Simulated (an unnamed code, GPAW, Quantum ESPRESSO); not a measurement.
# Monolayer T-TiS2: surface electronic structure, part 2 of 7

Aim: the bands that angle-resolved photoemission would see on monolayer T-TiS2, and the vacuum level.

unnamed code, Quantum ESPRESSO 7.5 and GPAW 26.7.0; DFT, PBEsol, plane-wave PAW, default files, scalar-relativistic (the session's first sound run).

So far, gap on the k-mesh (eV): step 3 (relaxation) 0.0578.

## 4. Layer-resolved bands, DOS and potential (continued)

A(k,E), total over k along the path and E. Zero: valence-band maximum.

Ten even steps from '0' (0.01 eV⁻¹) to '9' (4.49 eV⁻¹), each cell a mean:
```
533212475420001333320000013335
000122100000000000000000000000
000011110000000000112222111000
777765444320002356655555566777
444433334443334421000000001334
000012233357675433210000033100
000000000003840001123333310000
000000000135144200000000000000
000001334761015775310000000000
000132023313331212466433200000
013201323100000020001344564310
975345431000000023111111124589
124773233357775334435666667431
013213312320001321231000000310
541135674100000036533333332245
666642001333233320132000011356
000000000000100000002311123300
000000000000000000000023210000
000000000000000000000000000000
000000000000000000000000000000
000000000000000000000000000000
000000000000000000000000000000
```
Columns: k along the path (Å⁻¹) from 0 to 2.90; rows upwards: E (eV) from -7.67 to 3.27.

A(k,E), top over k along the path and E. Zero: valence-band maximum.

Values in eV⁻¹, 12 rows by 16 columns, each cell a mean:
```
0.17 0.16 0.17 0.26 0.31 0.15 0.03 0.07 0.21 0.18 0.09 0.02 0.02 0.06 0.16 0.17
0.14 0.11 0.08 0.11 0.13 0.05 0.02 0.03 0.11 0.16 0.13 0.06 0.04 0.05 0.09 0.13
0.07 0.12 0.20 0.24 0.27 0.36 0.22 0.31 0.26 0.12 0.05 0.03 0.02 0.05 0.11 0.07
0.01 0.01 0.02 0.03 0.04 0.12 0.70 0.36 0.10 0.13 0.15 0.15 0.16 0.12 0.02 0.01
0.01 0.02 0.10 0.34 0.43 0.71 0.22 0.56 0.63 0.50 0.19 0.06 0.06 0.03 0.02 0.01
0.10 0.32 0.29 0.25 0.40 0.14 0.21 0.13 0.24 0.17 0.48 0.60 0.62 0.57 0.30 0.10
0.84 0.65 0.69 0.43 0.30 0.23 0.32 0.28 0.24 0.44 0.30 0.46 0.49 0.56 0.71 0.86
0.27 0.33 0.28 0.55 0.30 0.17 0.05 0.11 0.23 0.38 0.50 0.20 0.14 0.13 0.27 0.28
0.64 0.54 0.45 0.17 0.21 0.25 0.25 0.25 0.24 0.20 0.30 0.32 0.29 0.30 0.45 0.64
0.02 0.02 0.02 0.01 0.01 0.01 0.02 0.02 0.01 0.01 0.02 0.18 0.28 0.27 0.11 0.02
0.01 0.01 0.01 0.00 0.00 0.00 0.00 0.00 0.00 0.00 0.01 0.01 0.01 0.01 0.01 0.01
0.00 0.00 0.00 0.00 0.00 0.00 0.00 0.00 0.00 0.00 0.00 0.00 0.00 0.00 0.00 0.00
```
Columns: k along the path (Å⁻¹) from 0 to 2.90; rows upwards: E (eV) from -7.67 to 3.27.

A(k,E), middle over k along the path and E. Zero: valence-band maximum.

Values in eV⁻¹, 12 rows by 16 columns, each cell a mean:
```
0.75 0.59 0.55 0.76 0.81 0.33 0.06 0.15 0.54 0.62 0.35 0.09 0.08 0.21 0.55 0.74
1.29 1.21 0.95 0.77 0.55 0.16 0.06 0.08 0.37 0.78 1.09 1.10 1.10 1.19 1.38 1.30
0.93 0.98 1.16 1.15 1.14 1.33 0.78 1.13 1.02 0.60 0.43 0.57 0.69 0.66 0.85 0.91
0.05 0.05 0.07 0.10 0.13 0.28 1.21 0.69 0.38 0.52 0.53 0.51 0.52 0.43 0.09 0.05
0.02 0.02 0.06 0.15 0.25 0.51 0.14 0.38 0.44 0.29 0.12 0.06 0.05 0.03 0.03 0.02
0.10 0.22 0.17 0.22 0.31 0.10 0.13 0.09 0.16 0.14 0.30 0.35 0.34 0.34 0.22 0.09
0.64 0.56 0.60 0.39 0.41 0.53 0.80 0.67 0.44 0.49 0.39 0.58 0.64 0.62 0.59 0.66
0.15 0.20 0.27 0.63 0.49 0.35 0.12 0.23 0.42 0.49 0.45 0.16 0.09 0.09 0.19 0.16
0.46 0.41 0.41 0.23 0.31 0.38 0.37 0.38 0.36 0.29 0.32 0.21 0.13 0.15 0.30 0.46
0.02 0.02 0.01 0.01 0.01 0.02 0.03 0.02 0.02 0.01 0.02 0.15 0.21 0.20 0.08 0.02
0.01 0.01 0.01 0.01 0.01 0.01 0.01 0.01 0.01 0.01 0.01 0.01 0.01 0.01 0.01 0.01
0.00 0.00 0.00 0.00 0.00 0.00 0.00 0.00 0.00 0.00 0.00 0.00 0.00 0.00 0.00 0.00
```
Columns: k along the path (Å⁻¹) from 0 to 2.90; rows upwards: E (eV) from -7.67 to 3.27.

Peaks of A(k,E) at the labelled points: for each region the eleven nearest the zero at most, each over 6 % of that point's highest, and the highest may be left out; weight and spread sum the levels within three half widths or 0.3 eV, so near peaks share levels. Peaks of the spectral function, the first 40 of 60 rows:

| point | weight on | E (eV) | A (1/eV) | weight near the peak | rms spread of levels (eV) |
| --- | --- | --- | --- | --- | --- |
| K | total | -4.27 | 8.796 | 3 | 0.074 |
| K | total | -4.13 | 5.781 | 3 | 0.074 |
| K | total | -2.65 | 4.711 | 3 | 0.122 |
| K | total | -2.39 | 8.33 | 3 | 0.122 |
| K | total | 1.03 | 4.126 | 1 | 0 |
| K | total | 1.63 | 7.989 | 2 | 0 |
| K | total | 3.29 | 7.951 | 2 | 0 |
| K | top | -4.27 | 2.415 | 0.866 | 0.077 |
| K | top | -4.13 | 1.779 | 0.866 | 0.077 |
| K | top | -2.65 | 1.735 | 0.915 | 0.128 |
| K | top | -2.39 | 2.24 | 0.915 | 0.128 |
| K | top | 1.03 | 0.178 | 0.041 | 0 |
| K | top | 1.63 | 0.63 | 0.158 | 0 |
| K | top | 3.29 | 1.065 | 0.268 | 0 |
| K | middle | -4.27 | 1.936 | 0.576 | 0.063 |
| K | middle | -2.39 | 2.614 | 0.705 | 0.069 |
| K | middle | 1.03 | 2.941 | 0.713 | 0 |
| K | middle | 1.63 | 5.879 | 1.474 | 0 |
| K | middle | 3.29 | 4.75 | 1.194 | 0 |
| Γ | total | -4.65 | 3.983 | 1 | 0 |
| Γ | total | -2.91 | 7.933 | 2 | 0 |
| Γ | total | -1.37 | 4.003 | 1 | 0 |
| Γ | total | 0.01 | 8.275 | 2 | 0 |
| Γ | total | 0.39 | 8.343 | 2 | 0 |
| Γ | total | 1.13 | 4.122 | 1 | 0 |
| Γ | top | -4.65 | 1.003 | 0.252 | 0 |
| Γ | top | -2.91 | 1.36 | 0.342 | 0 |
| Γ | top | -1.37 | 1.189 | 0.299 | 0 |
| Γ | top | 0.01 | 2.97 | 0.746 | 0 |
| Γ | top | 0.39 | 0.493 | 0.09 | 0 |
| Γ | top | 1.13 | 0.649 | 0.157 | 0 |
| Γ | middle | -4.65 | 1.503 | 0.377 | 0 |
| Γ | middle | -2.91 | 3.49 | 0.881 | 0 |
| Γ | middle | -1.37 | 0.652 | 0.159 | 0 |
| Γ | middle | 0.01 | 0.689 | 0.109 | 0 |
| Γ | middle | 0.39 | 5.807 | 1.449 | 0 |
| Γ | middle | 1.13 | 1.878 | 0.454 | 0 |
| M | total | -5.33 | 3.962 | 1 | 0 |
| M | total | -4.11 | 4.017 | 1 | 0 |
| M | total | -2.83 | 7.199 | 2 | 0.027 |

The DOS has structure finer than the step of the table below, so its rows give means over 1 eV, whole bins alone (the curve runs from -15.4 to 5.80 eV). Peaks (eV: height): total -12.0: 7.05, -4.1: 5.69, -2.8: 8.57, 1.5: 7.07; S 3p -4.1: 4.43, -2.8: 5.39, -1.8: 3.43, -1.4: 2.54; Ti 3d -2.8: 2.94, 0.7: 2.51, 1.5: 5.81, 3.0: 2.38; S 3s -12.0: 6.21; Ti 4s -13.4: 0.262, -13.1: 0.270, -12.7: 0.265, -12.4: 0.202.

* holds the states left over by the projection beside any projected weight of its own. DOS against E, zero at the valence-band maximum; means over each step; values in states/eV/cell:

| E (eV) | total | S 3p | Ti 3d | S 3s | Ti 4s | Ti 4p* |
| --- | --- | --- | --- | --- | --- | --- |
| -14 | 0.0739 | 0.00108 | 7.5e-5 | 0.0418 | 0.0307 | 8.1e-5 |
| -13 | 0.774 | 0.0204 | 0.00650 | 0.518 | 0.224 | 0.00448 |
| -12 | 3.15 | 0.0411 | 0.237 | 2.76 | 0.0853 | 0.0215 |
| -11 | 4.1e-5 | 0 | 0 | 3.7e-5 | 0 | 0 |
| -10 | 0 | 0 | 0 | 0 | 0 | 0 |
| -9 | 0 | 0 | 0 | 0 | 0 | 0 |
| -8 | 0 | 0 | 0 | 0 | 0 | 0 |
| -7 | 0 | 0 | 0 | 0 | 0 | 0 |
| -6 | 0.00164 | 0.00107 | 3.1e-4 | 1.6e-5 | 2.3e-4 | 1.6e-5 |
| -5 | 1.03 | 0.690 | 0.195 | 0.0248 | 0.103 | 0.0137 |
| -4 | 2.97 | 2.19 | 0.533 | 0.0912 | 0.0951 | 0.0592 |
| -3 | 3.81 | 2.50 | 1.17 | 0.0523 | 0.0289 | 0.0553 |
| -2 | 2.44 | 1.95 | 0.365 | 0.0597 | 0.0189 | 0.0453 |
| -1 | 1.66 | 1.43 | 0.194 | 0.0144 | 0.00307 | 0.0250 |
| 0 | 0.850 | 0.202 | 0.606 | 0.0130 | 0.00809 | 0.0214 |
| 1 | 2.79 | 0.539 | 2.18 | 0.00990 | 0.0110 | 0.0495 |
| 2 | 2.45 | 0.379 | 2.02 | 0.00224 | 0.0320 | 0.0222 |
| 3 | 2.26 | 0.791 | 1.26 | 0.0741 | 0.00152 | 0.126 |
| 4 | 1.74 | 0.624 | 0.957 | 0.0842 | 0.00751 | 0.0689 |
| 5 | 0.0890 | 0.00154 | 9.5e-4 | 0.00566 | 0.00999 | 0.0709 |

This run's widths, added to any smearing of the DOS itself: Gaussian 0.45 eV, Lorentzian 0.1 eV plus 0.08 an eV of depth. The intensity by binding energy, zero at the valence-band maximum; values in % of the maximum within 13 eV:

| binding energy (eV) | 21.2 eV | 40.8 eV | 1486.7 eV | 2150 eV | 5950 eV |
| --- | --- | --- | --- | --- | --- |
| -1.0 | 1.08 | 0.937 | 0.954 | 0.762 | 0.472 |
| -0.5 | 1.84 | 1.67 | 1.41 | 1.10 | 0.633 |
| 0.0 | 6.28 | 6.60 | 3.62 | 2.69 | 1.33 |
| 0.5 | 13.9 | 10.5 | 9.85 | 7.23 | 3.22 |
| 1.0 | 36.9 | 22.8 | 28.4 | 20.8 | 8.98 |
| 1.5 | 50.7 | 34.5 | 38.4 | 28.4 | 12.9 |
| 2.0 | 52.5 | 38.8 | 39.1 | 29.1 | 13.9 |
| 2.5 | 76.2 | 72.3 | 47.2 | 34.9 | 16.6 |
| 3.0 | 91.2 | 90.6 | 52.3 | 38.1 | 17.4 |
| 3.5 | 49.9 | 45.3 | 32.8 | 24.5 | 12.2 |
| 4.0 | 58.5 | 47.3 | 44.0 | 33.5 | 17.6 |
| 4.5 | 44.8 | 36.9 | 33.7 | 25.8 | 13.9 |
| 5.0 | 22.5 | 19.0 | 17.3 | 13.5 | 7.76 |
| 5.5 | 9.18 | 7.92 | 7.57 | 5.99 | 3.68 |
| 6.0 | 3.55 | 3.21 | 3.55 | 2.93 | 2.03 |
| 6.5 | 1.98 | 1.92 | 2.58 | 2.24 | 1.73 |
| 7.0 | 1.32 | 1.41 | 2.34 | 2.11 | 1.77 |
| 7.5 | 0.958 | 1.17 | 2.39 | 2.23 | 1.99 |
| 8.0 | 0.733 | 1.07 | 2.67 | 2.54 | 2.36 |
| 8.5 | 0.581 | 1.07 | 3.19 | 3.09 | 2.94 |
| 9.0 | 0.474 | 1.18 | 4.06 | 3.98 | 3.86 |
| 9.5 | 0.394 | 1.44 | 5.53 | 5.46 | 5.37 |
| 10.0 | 0.333 | 1.96 | 8.18 | 8.13 | 8.05 |
| 10.5 | 0.286 | 3.08 | 13.6 | 13.5 | 13.5 |
| 11.0 | - | 5.87 | 26.6 | 26.6 | 26.5 |
| 11.5 | - | 13.1 | 60.3 | 60.3 | 60.2 |
| 12.0 | - | 21.2 | 98.9 | 98.9 | 98.9 |
| 12.5 | - | 16.1 | 79.3 | 79.3 | 79.5 |
| 13.0 | - | 8.72 | 46.6 | 46.7 | 47.0 |
| 13.5 | - | 4.84 | 26.9 | 27.0 | 27.2 |
| 14.0 | - | 2.71 | 14.7 | 14.7 | 14.9 |
| 14.5 | - | 1.63 | 8.44 | 8.45 | 8.50 |
| 15.0 | - | 1.10 | 5.45 | 5.44 | 5.46 |

Maxima picked by a test of local sharpness, so broad peaks and shoulders can be missing; peaks within 0.45 eV of a curve's cut are left out. Valence peaks, by row:

| photon energy (eV) | binding energy (eV) | height (% of the maximum within 13 eV) | main shell | its share (%) |
| --- | --- | --- | --- | --- |
| 21.2 | 4.123 | 59.84 | S 3p | 63.22 |
| 21.2 | 2.823 | 100 | Ti 3d | 51.38 |
| 21.2 | 1.773 | 54.41 | S 3p | 70.95 |
| 40.8 | 12.07 | 21.33 | S 3s | 56.7 |
| 40.8 | 4.123 | 48.08 | Ti 3d | 75.67 |
| 40.8 | 2.823 | 100 | Ti 3d | 85.52 |
| 1487 | 12.07 | 100 | S 3s | 97.46 |
| 1487 | 4.123 | 45.07 | S 3p | 76.88 |
| 1487 | 2.823 | 57.07 | S 3p | 77.88 |
| 1487 | 1.773 | 41.49 | S 3p | 85.22 |
| 2150 | 12.07 | 100 | S 3s | 97.87 |
| 2150 | 4.123 | 34.28 | S 3p | 73.45 |
| 2150 | 2.823 | 41.64 | S 3p | 77.56 |
| 2150 | 1.773 | 30.82 | S 3p | 83.38 |
| 5950 | 12.07 | 100 | S 3s | 98.16 |
| 5950 | 4.123 | 17.99 | S 3p | 55.65 |
| 5950 | 2.773 | 19 | S 3p | 67.3 |
| 5950 | 1.823 | 14.36 | S 3p | 70.62 |

From the valence-band maximum. The planar mean, electrostatic potential by z:

| z (Å) | planar mean, electrostatic potential (eV) |
| --- | --- |
| 0 | 5.79 |
| 1 | 5.79 |
| 2 | 5.79 |
| 3 | 5.79 |
| 4 | 5.79 |
| 5 | 5.78 |
| 6 | 5.44 |
| 7 | -1.90 |
| 8 | -6.64 |
| 9 | -9.16 |
| 10 | -6.83 |
| 11 | 0.538 |
| 12 | 5.58 |
| 13 | 5.78 |
| 14 | 5.79 |
| 15 | 5.79 |
| 16 | 5.79 |
| 17 | 5.79 |

Shapes are the site's partial DOS without matrix elements, which overweights lines from ligand s bands. The intensity by emission energy less the core level's binding energy, zero at the valence-band maximum; read off at these points; values in % of the unpolarised maximum:

| emission energy less the core level's binding energy (eV) | S K-beta | S K-beta, E along x | S K-beta, E along y | S K-beta, E along z | S L2,3 | Ti L-alpha |
| --- | --- | --- | --- | --- | --- | --- |
| -15.0 | 0.530 | 0.508 | 0.508 | 0.572 | 5.66 | 0.720 |
| -14.0 | 0.796 | 0.731 | 0.731 | 0.926 | 15.8 | 1.51 |
| -13.0 | 1.33 | 1.20 | 1.20 | 1.58 | 51.4 | 4.90 |
| -12.0 | 1.64 | 1.50 | 1.50 | 1.91 | 99.0 | 11.3 |
| -11.0 | 1.33 | 1.29 | 1.29 | 1.42 | 31.8 | 4.49 |
| -10.0 | 1.41 | 1.43 | 1.43 | 1.37 | 8.75 | 1.65 |
| -9.0 | 1.86 | 1.92 | 1.92 | 1.73 | 3.98 | 1.18 |
| -8.0 | 2.78 | 2.93 | 2.93 | 2.49 | 2.31 | 1.30 |
| -7.0 | 4.89 | 5.27 | 5.27 | 4.14 | 1.55 | 2.00 |
| -6.0 | 12.1 | 13.7 | 13.7 | 9.00 | 1.31 | 5.21 |
| -5.0 | 41.4 | 46.5 | 46.5 | 31.2 | 2.77 | 23.9 |
| -4.0 | 80.2 | 82.7 | 82.7 | 75.4 | 5.81 | 51.9 |
| -3.0 | 97.3 | 96.9 | 96.9 | 98.0 | 4.56 | 96.6 |
| -2.8 | 99.9 | 99.8 | 99.8 | 99.9 | 4.96 | 99.7 |
| -2.7 | 99.9 | 99.8 | 99.8 | 100 | 5.09 | 97.1 |
| -2.0 | 91.0 | 86.4 | 86.4 | 100 | 4.27 | 50.1 |
| -1.8 | 88.7 | 82.7 | 82.7 | 101 | 3.81 | 42.4 |
| -1.0 | 63.2 | 53.4 | 53.4 | 82.9 | 1.54 | 23.2 |
| 0.0 | 17.0 | 15.6 | 15.6 | 19.9 | 0.482 | 8.21 |
| 1.0 | 5.41 | 5.06 | 5.06 | 6.13 | 0.279 | 1.71 |

Window up to 5.8 eV. Shell moments, by row:

| element | shell | occupied states an atom | centre of occupied part (eV) | rms width of occupied part (eV) | centre up to the window's top (eV) | rms width up to the window's top (eV) |
| --- | --- | --- | --- | --- | --- | --- |
| S | 3s | 1.783 | -11.59 | 2.323 | -10.82 | 4.007 |
| S | 3p | 4.446 | -2.899 | 1.446 | -1.727 | 2.623 |
| Ti | 4s | 0.5895 | -9.154 | 4.403 | -7.641 | 5.772 |
| Ti | 4p* | 0.2269 | -3.989 | 3.158 | 2.039 | 4.259 |
| Ti | 3d | 2.754 | -3.787 | 2.77 | 0.3195 | 3.117 |

Broadened DOS, unweighted empty DOS against E, zero at the valence-band maximum; read off at these points:

| E (eV) | broadened DOS, unweighted empty DOS (states/eV/cell) |
| --- | --- |
| -0.95 | 0 |
| -0.65 | 4.4e-4 |
| -0.35 | 0.0286 |
| -0.05 | 0.377 |
| 0.25 | 1.43 |
| 0.55 | 2.35 |
| 0.85 | 2.28 |
| 1.15 | 2.61 |
| 1.45 | 4.79 |
| 1.55 | 5.18 |
| 1.75 | 4.46 |
| 2.05 | 1.43 |
| 2.25 | 0.340 |
| 2.55 | 0.417 |
| 2.85 | 1.93 |
| 3.15 | 3.01 |
| 3.45 | 3.26 |
| 3.75 | 2.91 |
| 4.05 | 1.49 |
| 4.35 | 0.284 |
| 4.65 | 0.0166 |
| 4.95 | 0.0324 |
| 5.25 | 0.203 |

The spectra weight each projected shell by its atomic cross section (Dirac–Hartree–Slater) and angular factor, for linear light with the analyser at 54.7° from the polarisation. Broadening, on top of any smearing of the DOS itself: a Gaussian of 0.45 eV and a Lorentzian of 0.1 eV plus 0.08 times the binding energy (full widths), Fermi edge at 300 K. Each atom is damped by exp[−depth/(λ cos θ)], θ = 0° from the normal, λ from the universal curve. Curves are cut 10 eV under the photon energy, above any shell that the free atom's threshold puts out of reach, or at the lower edge of the window: 10.9 eV at 21.2 eV, 15.4 eV at 40.8 eV, 15.4 eV at 1486.7 eV, 15.4 eV at 2150 eV and 15.4 eV at 5950 eV. A star in tables and legends marks shells that hold the states left over by the projection (1.0 % of the filled ones), a stand-in for orbitals that the files don't project on. Dipole terms alone, which is rough above 3 keV; no background, satellites or final-state effects.

Share of each shell in the spectrum's area (%), by photon energy:

| shell | 21.2 eV | 40.8 eV | 1486.7 eV | 2150 eV | 5950 eV |
| --- | --- | --- | --- | --- | --- |
| S 3s | 0.0 | 10.4 | 56.6 | 64.3 | 80.3 |
| S 3p | 60.0 | 17.0 | 36.9 | 30.4 | 15.0 |
| Ti 4s | 0.1 | 0.5 | 2.2 | 2.6 | 4.0 |
| Ti 3d | 39.8 | 72.0 | 4.1 | 2.5 | 0.5 |

Cross sections used, in Mb an electron:

| shell | 21.2 eV | 40.8 eV | 1486.7 eV | 2150 eV | 5950 eV |
| --- | --- | --- | --- | --- | --- |
| S 3s | - | 0.21 | 9.8e-4 | 4.3e-4 | 3.4e-5 |
| S 3p | 1.1 | 0.14 | 2.5e-4 | 8.0e-5 | 2.5e-6 |
| Ti 4s | 0.081 | 0.061 | 2.3e-4 | 1.0e-4 | 1.0e-5 |
| Ti 3d | 2.5 | 2.0 | 9.2e-5 | 2.2e-5 | 3.0e-7 |

Regions along c: top from 10.0 to 14.3 Å, middle from 8.3 to 9.5 Å.

States with weight above 0.08 nearest the zero at K of the zone, within the window kept, -5.3 to 3.3 eV (levels that the program groups as degenerate share a row):

| E (eV) | weight, total | weight, top | weight, middle |
| --- | --- | --- | --- |
| -4.27 | 2.00 | 0.54 | 0.46 |
| -4.12 | 1.00 | 0.33 | 0.12 |
| -2.65 | 1.00 | 0.39 | 0.06 |
| -2.39 | 2.00 | 0.53 | 0.65 |
| 1.03 | 1.00 | 0.04 | 0.71 |
| 1.62 | 2.00 | 0.16 | 1.47 |
| 3.28 | 2.00 | 0.27 | 1.19 |

States with weight above 0.08 nearest the zero at Γ of the zone, within the window kept, -5.3 to 3.3 eV (levels that the program groups as degenerate share a row):

| E (eV) | weight, total | weight, top | weight, middle |
| --- | --- | --- | --- |
| -4.65 | 1.00 | 0.25 | 0.38 |
| -2.91 | 2.00 | 0.34 | 0.88 |
| -1.36 | 1.00 | 0.30 | 0.16 |
| 0.00 | 2.00 | 0.75 | 0.11 |
| 0.39 | 2.00 | 0.09 | 1.45 |
| 1.13 | 1.00 | 0.16 | 0.45 |

States with weight above 0.08 nearest the zero at M of the zone, within the window kept, -5.3 to 3.3 eV (levels that the program groups as degenerate share a row):

| E (eV) | weight, total | weight, top | weight, middle |
| --- | --- | --- | --- |
| -5.32 | 1.00 | 0.28 | 0.21 |
| -4.11 | 1.00 | 0.34 | 0.14 |
| -2.86 | 1.00 | 0.25 | 0.36 |
| -2.80 | 1.00 | 0.23 | 0.29 |
| -1.91 | 1.00 | 0.32 | 0.21 |
| -1.47 | 1.00 | 0.33 | 0.12 |
| 0.07 | 1.00 | 0.15 | 0.50 |
| 1.45 | 1.00 | 0.01 | 0.91 |
| 1.82 | 1.00 | 0.03 | 0.81 |

The largest force component on a free atom is 0.062 eV/Å. The relaxation held a dispersion term that this run leaves out, so the two needn't agree; the term doesn't enter the levels.

Run time: 3.1 s on 4 threads of Intel Xeon Platinum 8375C at 2.90GHz (Ice Lake), shared host (unnamed code, SCF, states at listed k-points, fields at the nuclei and DOS, PBEsol, TiS2, 3 atoms, k-mesh 12×12×1, cutoff 420 eV).

(Continued in part 3 of 7.)

[Logs are printed without paths, hosts, clocks, repeated set-up lines and the standing remarks that a program may print on its own settings, such as how far it seeks lower states.]

[Hosts, paths, dates, database ids (printed as entryN), source tags and the programs' standing remarks are cut or masked in the printed files.]

[Maps of the electrostatic potential energy from the unnamed code leave out the sawtooth potential of an applied field or a dipole correction, so their vacuum need not be flat; work functions include it.]
